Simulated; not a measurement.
## V_O (0) in a 80-atom cell of Al2O3 (R-3c)

Aim: the structure, spin and electronic states of V_O in Al2O3 (R-3c) with charge 0. The model is a cell of 80 host atoms with 1 O taken out.

Calculated with an electronic-structure code; plane-wave PAW DFT, PBEsol; relaxation and single points of a defect supercell.

### 1. Set-up

The cell holds 79 atoms: 32 Al and 47 O. Cell: a = 10.124 Å, b = 10.124 Å, c = 10.124 Å, α = 55.3°, β = 55.3°, γ = 55.3°. It derives from Al2O3 (space group R-3c). Nearest the centre at fractional (0.625, 0.278, 0.472): Al41 at 1.83 Å, Al2 at 1.83 Å, Al52 at 1.94 Å, Al53 at 1.94 Å, O16 at 2.49 Å, O79 at 2.49 Å, O57 at 2.58 Å, O18 at 2.58 Å.

The host's dielectric constants go in as inputs: (3.29, 3.29, 3.26) for the electrons alone, (9.66, 9.66, 11.75) with the ions, from a response run on this crystal (DFPT, PBEsol) at that run's own cell.

The relaxed host is scaled by −1.5 % along all axes; the dielectric constants are those of the unstrained host.

The cell's shortest repeat is 9.4 Å.

### 2. Relaxation, PBEsol

Random displacements of about 0.05 Å break the site symmetry at the start, so that the relaxation can reach a distorted minimum if there is one. Forces are taken at one point at (¼, ¼, ¼).

Input file q0.relax/input.yaml:

```yaml
crystal:
  lattice:
    - [4.70170575, 2.71453108, 8.54511639]
    - [-4.70170575, 2.71453108, 8.54511639]
    - [0.0, -5.42906216, 8.54511639]
  atoms:
    - { symbol: Al, position: [0.3239766, 0.3239766, 0.3239766] }
    - { symbol: Al, position: [0.4260234, 0.4260234, 0.4260234] }
    - { symbol: Al, position: [0.0739766, 0.0739766, 0.0739766] }
    - { symbol: Al, position: [0.1760234, 0.1760234, 0.1760234] }
    - { symbol: O, position: [0.22208415, 0.02791585, 0.375] }
    - { symbol: O, position: [0.47208415, 0.125, 0.27791585] }
    - { symbol: O, position: [0.02791585, 0.375, 0.22208415] }
    - { symbol: O, position: [0.375, 0.22208415, 0.02791585] }
    - { symbol: O, position: [0.125, 0.27791585, 0.47208415] }
    - { symbol: O, position: [0.27791585, 0.47208415, 0.125] }
    - { symbol: Al, position: [0.3239766, 0.3239766, 0.8239766] }
    - { symbol: Al, position: [0.4260234, 0.4260234, 0.9260234] }
    - { symbol: Al, position: [0.0739766, 0.0739766, 0.5739766] }
    - { symbol: Al, position: [0.1760234, 0.1760234, 0.6760234] }
    - { symbol: O, position: [0.22208415, 0.02791585, 0.875] }
    - { symbol: O, position: [0.47208415, 0.125, 0.77791585] }
    - { symbol: O, position: [0.02791585, 0.375, 0.72208415] }
    - { symbol: O, position: [0.375, 0.22208415, 0.52791585] }
    - { symbol: O, position: [0.125, 0.27791585, 0.97208415] }
    - { symbol: O, position: [0.27791585, 0.47208415, 0.625] }
    - { symbol: Al, position: [0.3239766, 0.8239766, 0.3239766] }
    - { symbol: Al, position: [0.4260234, 0.9260234, 0.4260234] }
    - { symbol: Al, position: [0.0739766, 0.5739766, 0.0739766] }
    - { symbol: Al, position: [0.1760234, 0.6760234, 0.1760234] }
    - { symbol: O, position: [0.22208415, 0.52791585, 0.375] }
    - { symbol: O, position: [0.47208415, 0.625, 0.27791585] }
    - { symbol: O, position: [0.02791585, 0.875, 0.22208415] }
    - { symbol: O, position: [0.375, 0.72208415, 0.02791585] }
    - { symbol: O, position: [0.125, 0.77791585, 0.47208415] }
    - { symbol: O, position: [0.27791585, 0.97208415, 0.125] }
    - { symbol: Al, position: [0.3239766, 0.8239766, 0.8239766] }
    - { symbol: Al, position: [0.4260234, 0.9260234, 0.9260234] }
    - { symbol: Al, position: [0.0739766, 0.5739766, 0.5739766] }
    - { symbol: Al, position: [0.1760234, 0.6760234, 0.6760234] }
    - { symbol: O, position: [0.22208415, 0.52791585, 0.875] }
    - { symbol: O, position: [0.47208415, 0.625, 0.77791585] }
    - { symbol: O, position: [0.02791585, 0.875, 0.72208415] }
    - { symbol: O, position: [0.375, 0.72208415, 0.52791585] }
    - { symbol: O, position: [0.125, 0.77791585, 0.97208415] }
    - { symbol: O, position: [0.27791585, 0.97208415, 0.625] }
    - { symbol: Al, position: [0.8239766, 0.3239766, 0.3239766] }
    - { symbol: Al, position: [0.9260234, 0.4260234, 0.4260234] }
    - { symbol: Al, position: [0.5739766, 0.0739766, 0.0739766] }
    - { symbol: Al, position: [0.6760234, 0.1760234, 0.1760234] }
    - { symbol: O, position: [0.72208415, 0.02791585, 0.375] }
    - { symbol: O, position: [0.97208415, 0.125, 0.27791585] }
    - { symbol: O, position: [0.52791585, 0.375, 0.22208415] }
    - { symbol: O, position: [0.875, 0.22208415, 0.02791585] }
    - { symbol: O, position: [0.77791585, 0.47208415, 0.125] }
    - { symbol: Al, position: [0.8239766, 0.3239766, 0.8239766] }
    - { symbol: Al, position: [0.9260234, 0.4260234, 0.9260234] }
    - { symbol: Al, position: [0.5739766, 0.0739766, 0.5739766] }
    - { symbol: Al, position: [0.6760234, 0.1760234, 0.6760234] }
    - { symbol: O, position: [0.72208415, 0.02791585, 0.875] }
    - { symbol: O, position: [0.97208415, 0.125, 0.77791585] }
    - { symbol: O, position: [0.52791585, 0.375, 0.72208415] }
    - { symbol: O, position: [0.875, 0.22208415, 0.52791585] }
    - { symbol: O, position: [0.625, 0.27791585, 0.97208415] }
    - { symbol: O, position: [0.77791585, 0.47208415, 0.625] }
    - { symbol: Al, position: [0.8239766, 0.8239766, 0.3239766] }
    - { symbol: Al, position: [0.9260234, 0.9260234, 0.4260234] }
    - { symbol: Al, position: [0.5739766, 0.5739766, 0.0739766] }
    - { symbol: Al, position: [0.6760234, 0.6760234, 0.1760234] }
    - { symbol: O, position: [0.72208415, 0.52791585, 0.375] }
    - { symbol: O, position: [0.97208415, 0.625, 0.27791585] }
    - { symbol: O, position: [0.52791585, 0.875, 0.22208415] }
    - { symbol: O, position: [0.875, 0.72208415, 0.02791585] }
    - { symbol: O, position: [0.625, 0.77791585, 0.47208415] }
    - { symbol: O, position: [0.77791585, 0.97208415, 0.125] }
    - { symbol: Al, position: [0.8239766, 0.8239766, 0.8239766] }
    - { symbol: Al, position: [0.9260234, 0.9260234, 0.9260234] }
    - { symbol: Al, position: [0.5739766, 0.5739766, 0.5739766] }
    - { symbol: Al, position: [0.6760234, 0.6760234, 0.6760234] }
    - { symbol: O, position: [0.72208415, 0.52791585, 0.875] }
    - { symbol: O, position: [0.97208415, 0.625, 0.77791585] }
    - { symbol: O, position: [0.52791585, 0.875, 0.72208415] }
    - { symbol: O, position: [0.875, 0.72208415, 0.52791585] }
    - { symbol: O, position: [0.625, 0.77791585, 0.97208415] }
    - { symbol: O, position: [0.77791585, 0.97208415, 0.625] }
  host:
    repeats: [2, 2, 2]
    atoms:
      - { symbol: Al, position: [0.6479532, 0.6479532, 0.6479532] }
      - { symbol: Al, position: [0.8520468, 0.8520468, 0.8520468] }
      # ... 8 more atoms of the perfect host
basis:
  ecutwfc: 420
  xc_grid: 2
hamiltonian:
  xc: pbesol
  pseudopotentials: { kind: paw, paw: { folder: soft_1 }, xc_functional: pbe }
kpoints:
  mp_grid: { grid: [1, 1, 1], shift: [0.25, 0.25, 0.25] }
scf:
  occupations: { method: fixed }
  max_iter: 60
output:
  forces: true
  charged_corrections:
    epsilon: [3.29, 3.29, 3.26]
    static_epsilon: [9.66, 9.66, 11.75]
    defect_position: [0.625, 0.277916, 0.472084]
relax:
  f_tol: 0.02
  max_steps: 80
  random_displacement: { amplitude: 0.05, seed: 177 }
checkpoint:
  write: "../q0.relax.run"
  compress: false
  write_wavefunctions: true
  write_every: 100000
```

Started as:

```sh
$ dft run input.yaml --threads 4 --pin off --max-ram 7536MiB --backend cpu --events-out ev --progress --plain --runs-dir out
```

Numbers of over 12 decimals in the logs are rounded to 6 here.

Output:

```text
[... repeated set-up lines and file paths are left out, and long positions are rounded to six places ...]
Engine: dft, x86_64-unknown-linux-gnu
Pseudopotentials: kind: paw
Pseudopotential: Al, paw, valence charge 3, recommended cutoff 420 eV (normal), soft_1/Al.paw
Pseudopotential: O, paw, valence charge 6, recommended cutoff 420 eV (normal), soft_1/O.paw
Functional definition: PBEsol
  exchange = pbesol_x
  correlation = pbesol_c
Crystal: 79 atoms, lattice volume = 654.364 Å³
Basis set: ecut = 420 eV, 12761 PW (Γ), exchange–correlation on 144×144×144 points (8 copies of the dense FFT grid, shifted against one another)
Bands: 268, of which v1, the nominal top of the filled ones, is band 189 counted from 1 (188 counted from 0)
Symmetry: 1 space group operations
k-points: 1
Non-local potential: Al, projectors of the file, l = 0: 2, l = 1: 2, l = 2: 1
Non-local potential: O, projectors of the file, l = 0: 2, l = 1: 2, l = 2: 1
PAW form: soft (Blöchl's): semilocal exchange-correlation on the pseudo side does not see the compensation charge
PAW frozen core: Al, regenerated for the run's functional, and the local potential with it (the file was generated under x = pbe(κ = 0.804, μ = 0.219515), c = pbe(β = 0.066725))
PAW frozen core: O, regenerated for the run's functional, and the local potential with it (the file was generated under x = pbe(κ = 0.804, μ = 0.219515), c = pbe(β = 0.066725))
PAW one-centre angular grid: Al, 110 points (default); XC on 64 Gauss nodes
PAW one-centre angular grid: O, 110 points (default); XC on 64 Gauss nodes
Initial density: superposition of atomic densities (chi_scale 0.1, normalization cell, long waves kept (reshape's long-wave potential 0.20 eV rms))
Initial wavefunctions: pseudopotential atomic-orbital guess
Functional: x = pbesol(κ = 0.804, μ = 0.123457), c = pbesol(β = 0.046)
SCF iter   1: F=—  HF=-43289.920208 eV  |F-HF|=—  |Δ(HF+E_count)|=         —  Δρ=1.24e-1  dr2=9.29e1  ethr=3.10e-3  ⟨swp⟩=5.0  Hψ=816  notcnv=0  defer=76
preconditioner: auto → Resta (q_TF=auto, 2.490 Å⁻¹)  ε∞=3.3  [insulator: Δε(μ)=4.511 eV  Ē_g=18.785 eV  n_scr=168 (ndim 8)  ℏωp=28.2 eV  f_vac=0.000  ε∞_Penn≈3.3]
SCF iter   2: F=—  HF=-43264.342758 eV  |F-HF|=—  |Δ(HF+E_count)|=    2.56e1  Δρ=4.20e-2  dr2=6.16e0  ethr=3.10e-3  ⟨swp⟩=3.0  Hψ=472  notcnv=0  defer=76
SCF iter   3: F=—  HF=-43262.898006 eV  |F-HF|=—  |Δ(HF+E_count)|=    1.44e0  Δρ=2.08e-2  dr2=1.63e0  ethr=1.63e-3  ⟨swp⟩=2.0  Hψ=281  notcnv=0  defer=75
SCF iter   4: F=—  HF=-43262.597188 eV  |F-HF|=—  |Δ(HF+E_count)|=   3.01e-1  Δρ=1.72e-3  dr2=1.18e-2  ethr=4.30e-4  ⟨swp⟩=3.0  Hψ=383  notcnv=0  defer=77
SCF iter   5: F=—  HF=-43262.602250 eV  |F-HF|=—  |Δ(HF+E_count)|=   5.06e-3  Δρ=1.07e-3  dr2=5.11e-3  ethr=3.12e-6  ⟨swp⟩=3.0  Hψ=442  notcnv=0  defer=77
SCF iter   6: F=—  HF=-43262.602036 eV  |F-HF|=—  |Δ(HF+E_count)|=   2.14e-4  Δρ=1.68e-4  dr2=1.67e-4  ethr=1.35e-6  ⟨swp⟩=2.0  Hψ=379  notcnv=0  defer=77
SCF iter   7: F=—  HF=-43262.602096 eV  |F-HF|=—  |Δ(HF+E_count)|=   6.03e-5  Δρ=6.06e-5  dr2=2.07e-5  ethr=4.42e-8  ⟨swp⟩=2.0  Hψ=339  notcnv=0  defer=77
SCF iter   8: F=-43262.602096 eV  HF=-43262.602099 eV  |F-HF|=3.91e-6  |Δ(HF+E_count)|=   3.30e-6  Δρ=3.51e-5  dr2=5.73e-6  ethr=2.65e-9  ⟨swp⟩=4.0  Hψ=766  notcnv=0
SCF 1 converged in 8 iterations: F = -43262.602096 eV  dr2 = 5.73e-6
  greatest PAW one-centre occupation: 0.860 electrons in one spin orbital (limit 2), on the O atom at site 74 (counted from 0), in its partial waves of l = 0
relax step   1: F+E_penalty+E_count = -43262.60209554 eV  Δ(F+E_penalty+E_count) = +0.000e0 eV  max|allowed force component| = 1.816e0 eV/Å  Δτ_max = 0.0000 Å  (8 SCF iters, dr2 threshold 1.00e-5 eV, accepted)
[... the SCF cycles and remarks between the steps are left out from here to the last step ...]
relax step   2: F+E_penalty+E_count = -43263.87858789 eV  Δ(F+E_penalty+E_count) = -1.276e0 eV  max|allowed force component| = 1.131e0 eV/Å  Δτ_max = 0.0601 Å  (5 SCF iters, dr2 threshold 1.00e-4 eV, accepted)
relax step   3: F+E_penalty+E_count = -43264.75748379 eV  Δ(F+E_penalty+E_count) = -8.789e-1 eV  max|allowed force component| = 1.593e-1 eV/Å  Δτ_max = 0.0761 Å  (5 SCF iters, dr2 threshold 7.99e-5 eV, accepted)
relax step   4: F+E_penalty+E_count = -43264.76216886 eV  Δ(F+E_penalty+E_count) = -4.685e-3 eV  max|allowed force component| = 6.452e-2 eV/Å  Δτ_max = 0.0223 Å  (5 SCF iters, dr2 threshold 1.59e-6 eV, accepted)
SCF iter   1: F=—  HF=-43264.762798 eV  |F-HF|=—  |Δ(HF+E_count)|=         —  Δρ=2.32e-4  dr2=4.89e-4  ethr=6.00e-7  ⟨swp⟩=5.0  Hψ=525  notcnv=0  defer=77
SCF iter   2: F=—  HF=-43264.762665 eV  |F-HF|=—  |Δ(HF+E_count)|=   1.33e-4  Δρ=1.09e-4  dr2=1.05e-4  ethr=1.29e-7  ⟨swp⟩=3.0  Hψ=407  notcnv=0  defer=75
SCF iter   3: F=—  HF=-43264.762637 eV  |F-HF|=—  |Δ(HF+E_count)|=   2.78e-5  Δρ=3.58e-5  dr2=6.75e-6  ethr=2.77e-8  ⟨swp⟩=2.0  Hψ=336  notcnv=0  defer=74
SCF iter   4: F=—  HF=-43264.763082 eV  |F-HF|=—  |Δ(HF+E_count)|=   4.44e-4  Δρ=1.08e-5  dr2=6.62e-7  ethr=1.79e-9  ⟨swp⟩=2.0  Hψ=363  notcnv=0  defer=74
SCF iter   5: F=-43264.763082 eV  HF=-43264.763082 eV  |F-HF|=1.34e-8  |Δ(HF+E_count)|=   1.40e-7  Δρ=2.13e-6  dr2=2.61e-8  ethr=2.65e-11  ⟨swp⟩=4.0  Hψ=770  notcnv=0
SCF 5 converged in 5 iterations: F = -43264.763082 eV  dr2 = 2.61e-8
relax step   5: F+E_penalty+E_count = -43264.76308163 eV  Δ(F+E_penalty+E_count) = -9.128e-4 eV  max|allowed force component| = 6.826e-3 eV/Å  Δτ_max = 0.0034 Å  (5 SCF iters, accepted)
NSCF: frozen V_eff on 1 k-points
the band table was solved once a step of the walk had ended and its energy, with any forces and stress, was formed, with the checks that follow a solve (1406 applications of the Hamiltonian). They found nothing against the state; [...]
SCF converged after 5 iterations
Free energy (F): -43264.763082 eV
Harris-Foulkes:  -43264.763082 eV  (|F-HF|=1.34e-8)
Internal energy: -43264.763082 eV  (E = F + TS)
E sigma→0 (E₀):  -43264.763082 eV
Fermi energy:    10.243145 eV
--- Per-component energies (eV) ---
  E_band       = 585.539272
  E_kinetic    = 8988.504165
  E_local      = -15382.150779  (includes V_loc(G=0)·N_el)
  E_nonlocal   = 2791.814600
  E_hartree    = 5866.133261
  E_xc         = -4626.541075
  E_vxc        = -5345.450095  (∫ρ·V_xc dr)
  E_paw        = -22036.643681  (= ΣΔE_a)
  E_vpaw       = -2199.482930  (= ΣTr[D̂ρ^β])
  E_aug_tail   = 0.037449  (compensation charges beyond the density's cutoff)
  E_ewald      = -18868.188005
  E_core_change = 2.270982  (= ΣΔE_core)
  E_smearing   = -0.000000  (= −TS)
  E_closure    = -0.000000  (closes the sum)
  Σ components = -43264.763082   (vs F -43264.763082, Δ=0.00e0)
--- Forces (eV/Å), atoms counted from 1 ---
  atom   1  Al     0.00024290    -0.00016552     0.00240503
  atom   2  Al     0.00166242     0.00484293     0.00406787
  [... 13 atoms left out ...]
  atom  16  O     -0.00036640     0.00076234    -0.00054925
  [... 1 atom left out ...]
  atom  18  O     -0.00005344     0.00004156     0.00034126
  [... 22 atoms left out ...]
  atom  41  Al    -0.00493496     0.00144567    -0.00391498
  [... 10 atoms left out ...]
  atom  52  Al     0.00190351    -0.00098181     0.00682568
  atom  53  Al     0.00009486    -0.00176779    -0.00565559
  [... 2 atoms left out ...]
  atom  56  O      0.00221367    -0.00167194    -0.00086049
  atom  57  O      0.00105472    -0.00011306     0.00013662
  [... 6 atoms left out ...]
  atom  64  O      0.00082805     0.00150901     0.00487207
  [... 14 atoms left out ...]
  atom  79  O     -0.00072406     0.00081941     0.00048180
  max |Σ_I F_I| component: 1.16e-6 eV/Å
--- Band table (eV) ---
  k-point 0: bands = ["-11.3793", "-10.8315", "-10.3708", "-10.3585", [... 260 left out ...] "21.2032", "21.3660", "21.4082", "21.4378"]
--- Relaxed structure (5 steps of the walk, 5 accepted, 0 SCFs on fresh bases) ---
  F+E_penalty+E_count = -43264.76308163 eV   max|allowed force component| = 6.826e-3 eV/Å
  atoms:
    - { symbol: Al, position: [0.324454, 0.326185, 0.324452] }
    - { symbol: Al, position: [0.439813, 0.418492, 0.428061] }
    [... 13 atoms left out ...]
    - { symbol: O, position: [0.472970, 0.127283, 0.775550] }
    [... 1 atom left out ...]
    - { symbol: O, position: [0.376972, 0.221370, 0.528047] }
    [... 22 atoms left out ...]
    - { symbol: Al, position: [0.810321, 0.322498, 0.332082] }
    [... 10 atoms left out ...]
    - { symbol: Al, position: [0.574685, 0.073317, 0.574238] }
    - { symbol: Al, position: [0.675467, 0.176310, 0.677257] }
    [... 2 atoms left out ...]
    - { symbol: O, position: [0.528237, 0.375850, 0.720602] }
    - { symbol: O, position: [0.873174, 0.222514, 0.529192] }
    [... 6 atoms left out ...]
    - { symbol: O, position: [0.719837, 0.529231, 0.375754] }
    [... 14 atoms left out ...]
    - { symbol: O, position: [0.777184, 0.975008, 0.623284] }
```

It took 17 s on 4 threads of Intel Xeon 6975P-C (Granite Rapids), shared host; peak memory 1.4 GiB.

The steps of the relaxation:

| step | energy less that of the first step (eV) | largest force component (eV/Å) |
| --- | --- | --- |
| 1 | 0.0000 | 1.8159 |
| 2 | -1.2765 | 1.1309 |
| 3 | -2.1554 | 0.1593 |
| 4 | -2.1601 | 0.0645 |
| 5 | -2.1610 | 0.0068 |

The atoms that moved most (Å, from the sites as typed, ahead of the random displacement, the mean shift of all atoms taken out):

| atom | dx | dy | dz | length |
| --- | --- | --- | --- | --- |
| Al41 | -0.054 | -0.088 | -0.066 | 0.122 |
| Al2 | 0.103 | 0.003 | 0.065 | 0.122 |
| Al4 | -0.027 | -0.010 | 0.000 | 0.029 |
| Al33 | 0.022 | 0.018 | 0.000 | 0.029 |
| Al42 | 0.001 | 0.005 | -0.022 | 0.022 |
| Al1 | -0.005 | 0.002 | 0.022 | 0.022 |
| O16 | -0.004 | 0.018 | 0.001 | 0.019 |
| O79 | -0.014 | 0.012 | -0.001 | 0.019 |

The largest force component ends at 0.0068 eV/Å, within the tolerance of 0.02 eV/Å. The energy fell by 2.16 eV, counted from the randomly displaced start.

The atoms nearest to the centre after the run:

| atom | distance (Å) |
| --- | --- |
| Al2 | 1.713 |
| Al41 | 1.716 |
| Al52 | 1.945 |
| Al53 | 1.953 |
| O79 | 2.468 |
| O16 | 2.469 |
| O18 | 2.569 |
| O57 | 2.577 |

(Continued in part 2 of 2.)

[Logs are printed without paths, hosts, clocks, repeated set-up lines and the standing remarks that a program may print on its own settings, such as how far it seeks lower states.]

[Hosts, paths, dates, database ids (printed as entryN), source tags and the programs' standing remarks are cut or masked in the printed files.]

[A defect's name tells the site on which it was built; relaxed atoms can leave that site.]

[For some hosts the program warned that the k-mesh of the response run may be too coarse for force constants and the static dielectric constant; such warnings are not shown here.]
